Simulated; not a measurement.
## Quasiparticle gap of SiS2 (layers cut from the bulk crystal)

Wanted: the fundamental gap of SiS2 (layers cut from the bulk crystal) with a many-body correction, and what it costs.

Calculated with an electronic-structure code; PBEsol, then G0W0 on it, plane waves, PAW.

This is a report of a sequence of runs, with most program output left out.

## 1. The structure

The cell holds 12 atoms: 8 S and 4 Si. Cell: a = 7.947 Å, b = 5.880 Å, c = 33.200 Å, α = 90.0°, β = 90.0°, γ = 90.0°. It derives from SiS2. Vacuum lies along c.

The start is a generated structure, not a measured one. The Coulomb interaction is cut off across the vacuum.

## 2. Relaxation

Gaps follow bond lengths, so the structure is brought to rest first.

This step: DFT, PBEsol-D3(BJ), plane waves, PAW; PAW set soft_1.

input.yaml reads:

```yaml
crystal:
  lattice:
    - [7.94685621, 0.0, 0.0]
    - [0.0, 5.8795711752, 0.0]
    - [0.0, 0.0, 33.2]
  atoms:
    - { symbol: S, position: [0.64643501, 0.01583565, 0.4545304978] }
    - { symbol: S, position: [0.85356499, 0.51583565, 0.4545304978] }
    - { symbol: S, position: [0.10322235, 0.98007174, 0.4584499137] }
    - { symbol: S, position: [0.39677765, 0.48007174, 0.4584499137] }
    - { symbol: Si, position: [0.86453094, 0.85404008, 0.4781171884] }
    - { symbol: Si, position: [0.63546906, 0.35404008, 0.4781171884] }
    - { symbol: Si, position: [0.36453094, 0.51722014, 0.5218828116] }
    - { symbol: Si, position: [0.13546906, 0.01722014, 0.5218828116] }
    - { symbol: S, position: [0.89677765, 0.89118848, 0.5415500863] }
    - { symbol: S, position: [0.60322235, 0.39118848, 0.5415500863] }
    - { symbol: S, position: [0.14643501, 0.35542457, 0.5454695022] }
    - { symbol: S, position: [0.35356499, 0.85542457, 0.5454695022] }
  periodic: [true, true, false]
kpoints:
  mp_grid: { grid: [2, 4, 1] }
hamiltonian:
  xc: pbesol
  dispersion: d3bj
  pseudopotentials: { kind: paw, paw: { folder: soft_1 }, xc_functional: pbe }
scf:
  occupations: { method: fermi_dirac, width: 0.02 }
relax:
  f_tol: 0.01
  max_steps: 100
  cell: {}
```

The run is started by

```sh
$ dft run input.yaml --threads 4 --pin off --max-ram 17510MiB --backend cpu --events-out ev --progress --plain --runs-dir out
```

Wall time 63 s (4 threads of Intel Xeon 6975P-C (Granite Rapids), shared host); peak memory 2.1 GiB.

The steps of the relaxation:

```
step  energy less that of the first step (eV)  largest force component (eV/Å)  volume (Å³)
   1                                   0.0000                          0.1261      1551.24
   2                                  -0.0519                          0.0853      1511.03
   3                                  -0.0749                          0.0488      1473.21
   4                                  -0.0792                          0.0325      1470.60
   5                                  -0.0867                          0.0119      1457.13
   6                                  -0.0878                          0.0061      1452.30
   7                                  -0.0879                          0.0170      1446.13
   8                                  -0.0881                          0.0040      1449.07
  9*                                  -0.0866                          0.0040      1449.07
```

Relaxation steps marked * repeat the geometry before them on a plane-wave basis chosen anew for their cell, so energy and pressure can jump there. Relaxation step 7 was tried and not accepted.

The run keeps the 4 symmetry operations that it works with, so distortions that break them were not tested.

```csv
cell as run,before,after,change
a (Å),7.947,7.535,-5.2 %
b (Å),5.880,5.792,-1.5 %
```

The atoms that moved most (Å, along periodic axes as changes of fractional coordinates times the final cell, across vacuum about the mean position):

```csv
atom,dx,dy,dz,length
S2,0.091,-0.054,-0.081,0.133
S1,-0.091,-0.054,-0.081,0.133
S11,-0.091,0.054,0.081,0.133
S12,0.091,0.054,0.081,0.133
S4,-0.091,0.049,0.030,0.107
S9,-0.091,-0.049,-0.030,0.107
S10,0.091,-0.049,-0.030,0.107
S3,0.091,0.049,0.030,0.107
```

## 3. The PBEsol band structure

The cheap functional maps the bands first; the places of the edges decide which points the dearer methods must see.

This step: DFT, PBEsol, plane waves, PAW; PAW set soft_1.

The cell differs from the one that the last finished run ended in (c 33.200 → 29.600 Å).

input.yaml reads:

```yaml
crystal:
  lattice:
    - [7.535105924, 0.0, 0.0]
    - [0.0, 5.7924279103, 0.0]
    - [0.0, 0.0, 29.6]
  atoms:
    - { symbol: S, position: [0.6343013665, 0.0065079248, 0.4462796745] }
    - { symbol: S, position: [0.8656986335, 0.5065079248, 0.4462796745] }
    - { symbol: S, position: [0.1152475118, 0.9884982875, 0.4544088449] }
    - { symbol: S, position: [0.3847524882, 0.4884982875, 0.4544088449] }
    - { symbol: Si, position: [0.864458159, 0.8471403205, 0.4739566367] }
    - { symbol: Si, position: [0.635541841, 0.3471403205, 0.4739566367] }
    - { symbol: Si, position: [0.364458159, 0.5241198995, 0.5260433633] }
    - { symbol: Si, position: [0.135541841, 0.0241198995, 0.5260433633] }
    - { symbol: S, position: [0.8847524882, 0.8827619325, 0.5455911551] }
    - { symbol: S, position: [0.6152475118, 0.3827619325, 0.5455911551] }
    - { symbol: S, position: [0.1343013665, 0.3647522952, 0.5537203255] }
    - { symbol: S, position: [0.3656986335, 0.8647522952, 0.5537203255] }
  periodic: [true, true, false]
kpoints:
  mp_grid: { grid: [2, 4, 1] }
  band_path:
    path: [[0, 0, 0], [0.5, 0, 0], [0.5, 0.5, 0], [0, 0.5, 0], [0, 0, 0]]
    npoints: 10
hamiltonian:
  xc: pbesol
  pseudopotentials: { kind: paw, paw: { folder: soft_1 }, xc_functional: pbe }
scf:
  occupations: { method: fermi_dirac, width: 0.02 }
  n_extra_bands: 8
output:
  eigenvalues: true
  forces: true
  stress: true
  write_density: true
  write_potential: true
  elf: true
  volumetric_format: npy
```

The job ended after 22 s (4 threads; peak memory 2.1 GiB).

Numbers from this step:

* filled bands: 32
* gap: 3.161 eV
* valence top at: k = (0.500, 0.350, 0.000)
* conduction bottom at: k = (0.000, 0.450, 0.000)
* least direct gap: 3.363 eV
* cell height: 29.60 Å
* thickness between outer atoms: 3.180 Å
* ionisation potential (top face): 6.429 eV
* electron affinity (top face): 3.268 eV

The gap is indirect, with the least direct gap 0.20 eV higher.

Electronic bands along the path, in eV, zero at the top of the highest nominally filled band:

```csv
point,band 29,band 30,band 31,band 32,band 33,band 34,band 35,band 36
Γ,-0.34,-0.33,-0.22,-0.07,3.32,3.56,4.06,4.25
halfway,-0.44,-0.40,-0.28,-0.25,3.48,3.92,4.23,4.35
X,-0.64,-0.64,-0.36,-0.36,3.85,3.85,4.40,4.40
halfway,-0.61,-0.61,-0.05,-0.05,3.89,3.89,4.03,4.03
S,-0.42,-0.42,-0.06,-0.06,3.98,3.98,4.10,4.10
halfway,-0.39,-0.39,-0.12,-0.12,3.46,3.46,3.89,3.89
Y,-0.30,-0.30,-0.20,-0.20,3.17,3.17,3.80,3.80
halfway,-0.61,-0.44,-0.34,-0.31,3.42,3.63,3.69,4.30
Γ,-0.34,-0.33,-0.22,-0.07,3.32,3.56,4.06,4.25
```

ELF in the ca plane at fractional y = 0.007, with atoms of S and Si within 0.2 Å of it. It is the smooth field of the valence electrons, not physical close to the nuclei.

Ten even steps from '0' (0.00) to '9' (0.92), each cell a mean:
```
00000000000024688642478886410000000000000000
00000000000001356534678998631000000000000000
00000000000001345435789999741000000000000000
00000000001345677544689999741000000000000000
00000000124688888742358887520000000000000000
00000000146899767741013442100000000000000000
00000000247999305862000000000000000000000000
00000000247998216872000000000000000000000000
00000000136899879962000111000000000000000000
00000000024789999840025665320000000000000000
00000000001356776310268998752100000000000000
00000000000001111001489999863100000000000000
00000000000000000001578888863100000000000000
00000000000012332111478877652100000000000000
00000000000257887543578875421000000000000000
00000000002589988876456753200000000000000000
00000000013699844898433432000000000000000000
00000000003689601798433331000000000000000000
00000000002579744776446642000000000000000000
00000000000257888753479863100000000000000000
```
Columns run along c (16.0 Å, from fractional 0.27 to 0.81 of the cell), rows up along a (7.5 Å). Atoms in or near the plane, at fractional coordinates: S at (0.45, 0.63), S at (0.45, 0.12), Si at (0.53, 0.14).

Electrostatic potential energy in the ca plane at fractional y = 0.007, with atoms of S and Si within 0.2 Å of it. With pseudopotentials it is smooth inside the atoms' cores, unlike the true potential.

Values in eV, 11 rows by 16 columns, each cell a mean:
```
  0   0   0   0   0   0  -1  -5 -10  -7 -18  -6  -1   0   0   0
  0   0   0   0   0   0  -1  -5 -14  -7 -20  -7   0   0   0   0
  0   0   0   0   0   0  -1 -14 -11  -3  -4  -2   0   0   0   0
  0   0   0   0   0   0  -5 -37 -21  -1   0   0   0   0   0   0
  0   0   0   0   0   0  -5 -34 -17  -1   0   0   0   0   0   0
  0   0   0   0   0   0  -1  -7  -3   0  -3  -2   0   0   0   0
  0   0   0   0   0   0   0  -1  -1  -1 -12  -8   0   0   0   0
  0   0   0   0   0   0   0  -2  -2  -5 -12  -7   0   0   0   0
  0   0   0   0   0   0  -1 -17 -16 -22 -26  -4   0   0   0   0
  0   0   0   0   0   0  -3 -33 -31 -29 -30  -5  -1   0   0   0
  0   0   0   0   0   0  -2 -22 -21 -17 -20  -4  -1   0   0   0
```
Columns run along c (16.0 Å, from fractional 0.19 to 0.73 of the cell; values clipped at the 3rd and 97th percentile), rows up along a (7.5 Å). Atoms in or near the plane, at fractional coordinates: S at (0.45, 0.63), S at (0.45, 0.12), Si at (0.53, 0.14).

## 4. One-shot GW

G0W0 replaces the xc potential by the self-energy, built once from these orbitals. Only a window of levels is corrected, while the sums run over the empty bands that the input names. This step takes PAW set soft_1 files.

This step: G0W0 on PBEsol, plane waves, PAW; PAW set soft_1.

input.yaml: that of step 3 with these lines changed.

```diff
@@ -20,6 +20,3 @@
 kpoints:
-  mp_grid: { grid: [2, 4, 1] }
-  band_path:
-    path: [[0, 0, 0], [0.5, 0, 0], [0.5, 0.5, 0], [0, 0.5, 0], [0, 0, 0]]
-    npoints: 10
+  mp_grid: { grid: [2, 2, 1] }
 hamiltonian:
@@ -28,11 +25,9 @@
 scf:
-  occupations: { method: fermi_dirac, width: 0.02 }
-  n_extra_bands: 8
-output:
-  eigenvalues: true
-  forces: true
-  stress: true
-  write_density: true
-  write_potential: true
-  elf: true
-  volumetric_format: npy
+  occupations: { method: fixed }
+  convergence: { dr2_threshold: 1.0e-10 }
+gw:
+  n_empty_bands: 1037
+  ecut_chi: 50.0
+  qp_bands: [v4, c4]
+  qp_kpoints: band_edges
+  screening: { model: contour_deformation }
```

Run time: 6.2 min. Hardware: 4 threads; peak memory 9.9 GiB; 23 min of CPU time.

Numbers from this step:

```
bands summed                                 : 1069
plane waves in the screening matrix          : 1061
q-points in the mesh                         : 4
G0W0 gap on the mesh                         : 5.310 eV
k of the valence top                         : 0, 0, 0
k of the conduction bottom                   : 0, -0.5, 0
starting gap on the mesh                     : 3.230 eV
Z at the valence top                         : 0.7666
Z at the conduction bottom                   : 0.7973
least direct G0W0 gap on the computed points : 5.396 eV
```

The gap on the mesh goes from 3.23 eV to 5.31 eV, a correction of +2.08 eV. Between the two edge states, bare exchange in place of the xc potential would open the gap by 7.69 eV, and correlation takes back 5.61 eV. The start differs from the 3.16 eV found before because this mesh misses an edge.

Limits: finite bands, cutoff and mesh; coarse mesh for a sheet. v1 is the top filled band, c1 the lowest empty one. Levels before and after the correction, in eV, zero at the valence-band top of each column:

|  | conduction bottom | valence top |
| --- | --- | --- |
| Kohn-Sham | 3.23 | 0.00 |
| G0W0 | 5.31 | 0.00 |

|  | level | occupation | energy (eV) |
| --- | --- | --- | --- |
| Kohn-Sham | Γ v3 | 2 | -0.273 |
| Kohn-Sham | Γ v2 | 2 | -0.159 |
| Kohn-Sham | Γ v1 | 2 | -0.007 |
| Kohn-Sham | Γ c1 | 0 | 3.384 |
| Kohn-Sham | Γ c2 | 0 | 3.623 |
| Kohn-Sham | Γ c3 | 0 | 4.120 |
| Kohn-Sham | (0 -0.5 0) v3 | 2 | -0.238 |
| Kohn-Sham | (0 -0.5 0) v2-v1 | 2 | -0.142 |
| Kohn-Sham | (0 -0.5 0) c1-c2 | 0 | 3.230 |
| Kohn-Sham | (0 -0.5 0) c3 | 0 | 3.863 |
| G0W0 | Γ v3 | 2 | -0.274 |
| G0W0 | Γ v2 | 2 | -0.076 |
| G0W0 | Γ v1 | 2 | 0.000 |
| G0W0 | Γ c1 | 0 | 5.396 |
| G0W0 | Γ c2 | 0 | 5.746 |
| G0W0 | Γ c3 | 0 | 6.375 |
| G0W0 | (0 -0.5 0) v3 | 2 | -0.272 |
| G0W0 | (0 -0.5 0) v2-v1 | 2 | -0.147 |
| G0W0 | (0 -0.5 0) c1-c2 | 0 | 5.310 |
| G0W0 | (0 -0.5 0) c3 | 0 | 6.050 |

How the two edges are built up, in eV (the quasiparticle level is the starting level plus Σx plus Σc less Vxc):

```csv
run,edge,start,Σx,Σc,Vxc,Z,QP
G0W0,valence top,-6.49,-18.04,2.23,-14.96,0.77,-7.34
G0W0,conduction bottom,-3.26,-7.42,-3.38,-12.03,0.80,-2.03
```

The mesh misses an edge: the PBEsol gap is 3.23 eV on it and 3.16 eV over path and its own mesh together. Taking the shift of +2.08 eV as rigid gives 5.24 eV for the zone.

## 5. Spin-orbit coupling

The many-body steps leave out spin-orbit coupling, so its effect is taken from a two-component run, with twice the bands.

This step: DFT, PBEsol with spin-orbit coupling, plane waves, PAW; PAW set soft_1.

input.yaml: that of step 4 with these lines changed.

```diff
@@ -20,14 +20,24 @@
 kpoints:
-  mp_grid: { grid: [2, 2, 1] }
+  mp_grid: { grid: [2, 4, 1] }
+  band_path:
+    path:
+      - [0.0, 0.0, 0.0]
+      - [0.5, 0.0, 0.0]
+      - [0.5, 0.5, 0.0]
+      - [0.0, 0.5, 0.0]
+      - [0.5, 0.35, 0.0]
+      - [0.0, 0.45, 0.0]
+    npoints: 1
 hamiltonian:
   xc: pbesol
-  pseudopotentials: { kind: paw, paw: { folder: soft_1 }, xc_functional: pbe }
+  pseudopotentials: { kind: paw_fr, paw: { folder: soft_1 }, xc_functional: pbe }
 scf:
   occupations: { method: fixed }
-  convergence: { dr2_threshold: 1.0e-10 }
-gw:
-  n_empty_bands: 1037
-  ecut_chi: 50.0
-  qp_bands: [v4, c4]
-  qp_kpoints: band_edges
-  screening: { model: contour_deformation }
+  n_extra_bands: 16
+magnetization:
+  noncollinear: true
+  spin_orbit: true
+output:
+  eigenvalues: true
+  forces: true
+  stress: true
```

Wall time 65 s (4 threads); peak memory 5.5 GiB; 4.3 min of CPU time.

Numbers from this step:

```
gap                             : 3.160 eV
valence top at                  : k = (0.500, 0.350, 0.000)
conduction bottom at            : k = (0.000, 0.450, 0.000)
least direct gap                : 3.362 eV
cell height                     : 29.60 Å
thickness between outer atoms   : 3.180 Å
ionisation potential (top face) : 6.427 eV
electron affinity (top face)    : 3.268 eV
```

The gap is that of PBEsol.

With spin-orbit coupling the PBEsol gap goes from 3.161 eV to 3.160 eV, a change of −0.001 eV, read at the same corners and edge points and on the mesh. Added to the G0W0 gap, 5.241 eV (5.310 eV on the mesh, less 0.069 eV for edges off it), it gives 5.240 eV.

## 6. Results

- PBEsol gap: 3.16 eV, indirect
- G0W0 gap on the mesh: 5.31 eV, from k = Γ to k = (0.000, -0.500, 0.000)
- G0W0 gap over the zone (rigid shift): 5.24 eV
- with the spin-orbit change: 5.24 eV
- GW settings: 2×2×1 mesh, 1037 empty bands, screening to 50 eV, PAW set soft_1 files
- known limits: not at the basis limit; coarse mesh for a sheet

In words: G0W0 changes the gap by +2.08 eV, from 3.23 eV to 5.31 eV on the mesh. The two states that bound the G0W0 gap shift by −0.85 and +1.22 eV on the run's own scale; in a sheet such absolute shifts are far from their band limit. Z is 0.77 and 0.80 at the edges, as usual for well-defined quasiparticles. The GW step took 6.2 min, about 17 times the 22 s of the PBEsol step. The run is at finite bands, cutoff and mesh; with a second rung (466 bands and 28 eV gave 5.29 eV, 1069 bands and 50 eV 5.31 eV), a line in one over the bands estimates the limit at 5.32 eV on this mesh. Mesh or cutoff lie under what a gap needs, so these runs test behaviour and cost; their gaps are not to be quoted. The mesh in the plane is coarse for a sheet; gap and any exciton binding can still move on denser ones.

[Paths, hosts, dates, memory and timing lines, banners, echoed tables and standing remarks are left out of the program output.]

[Logs are printed without paths, hosts, clocks, repeated set-up lines and the standing remarks that a program may print on its own settings, such as how far it seeks lower states.]

[Runs of the session that timed out or met a known fault of the program may be left out.]

[Cells called generated may have been cut or substituted from an entry of the Crystallography Open Database or the Materials Project.]

[Hosts, paths, dates, database ids (printed as entryN), source tags and the programs' standing remarks are cut or masked in the printed files.]
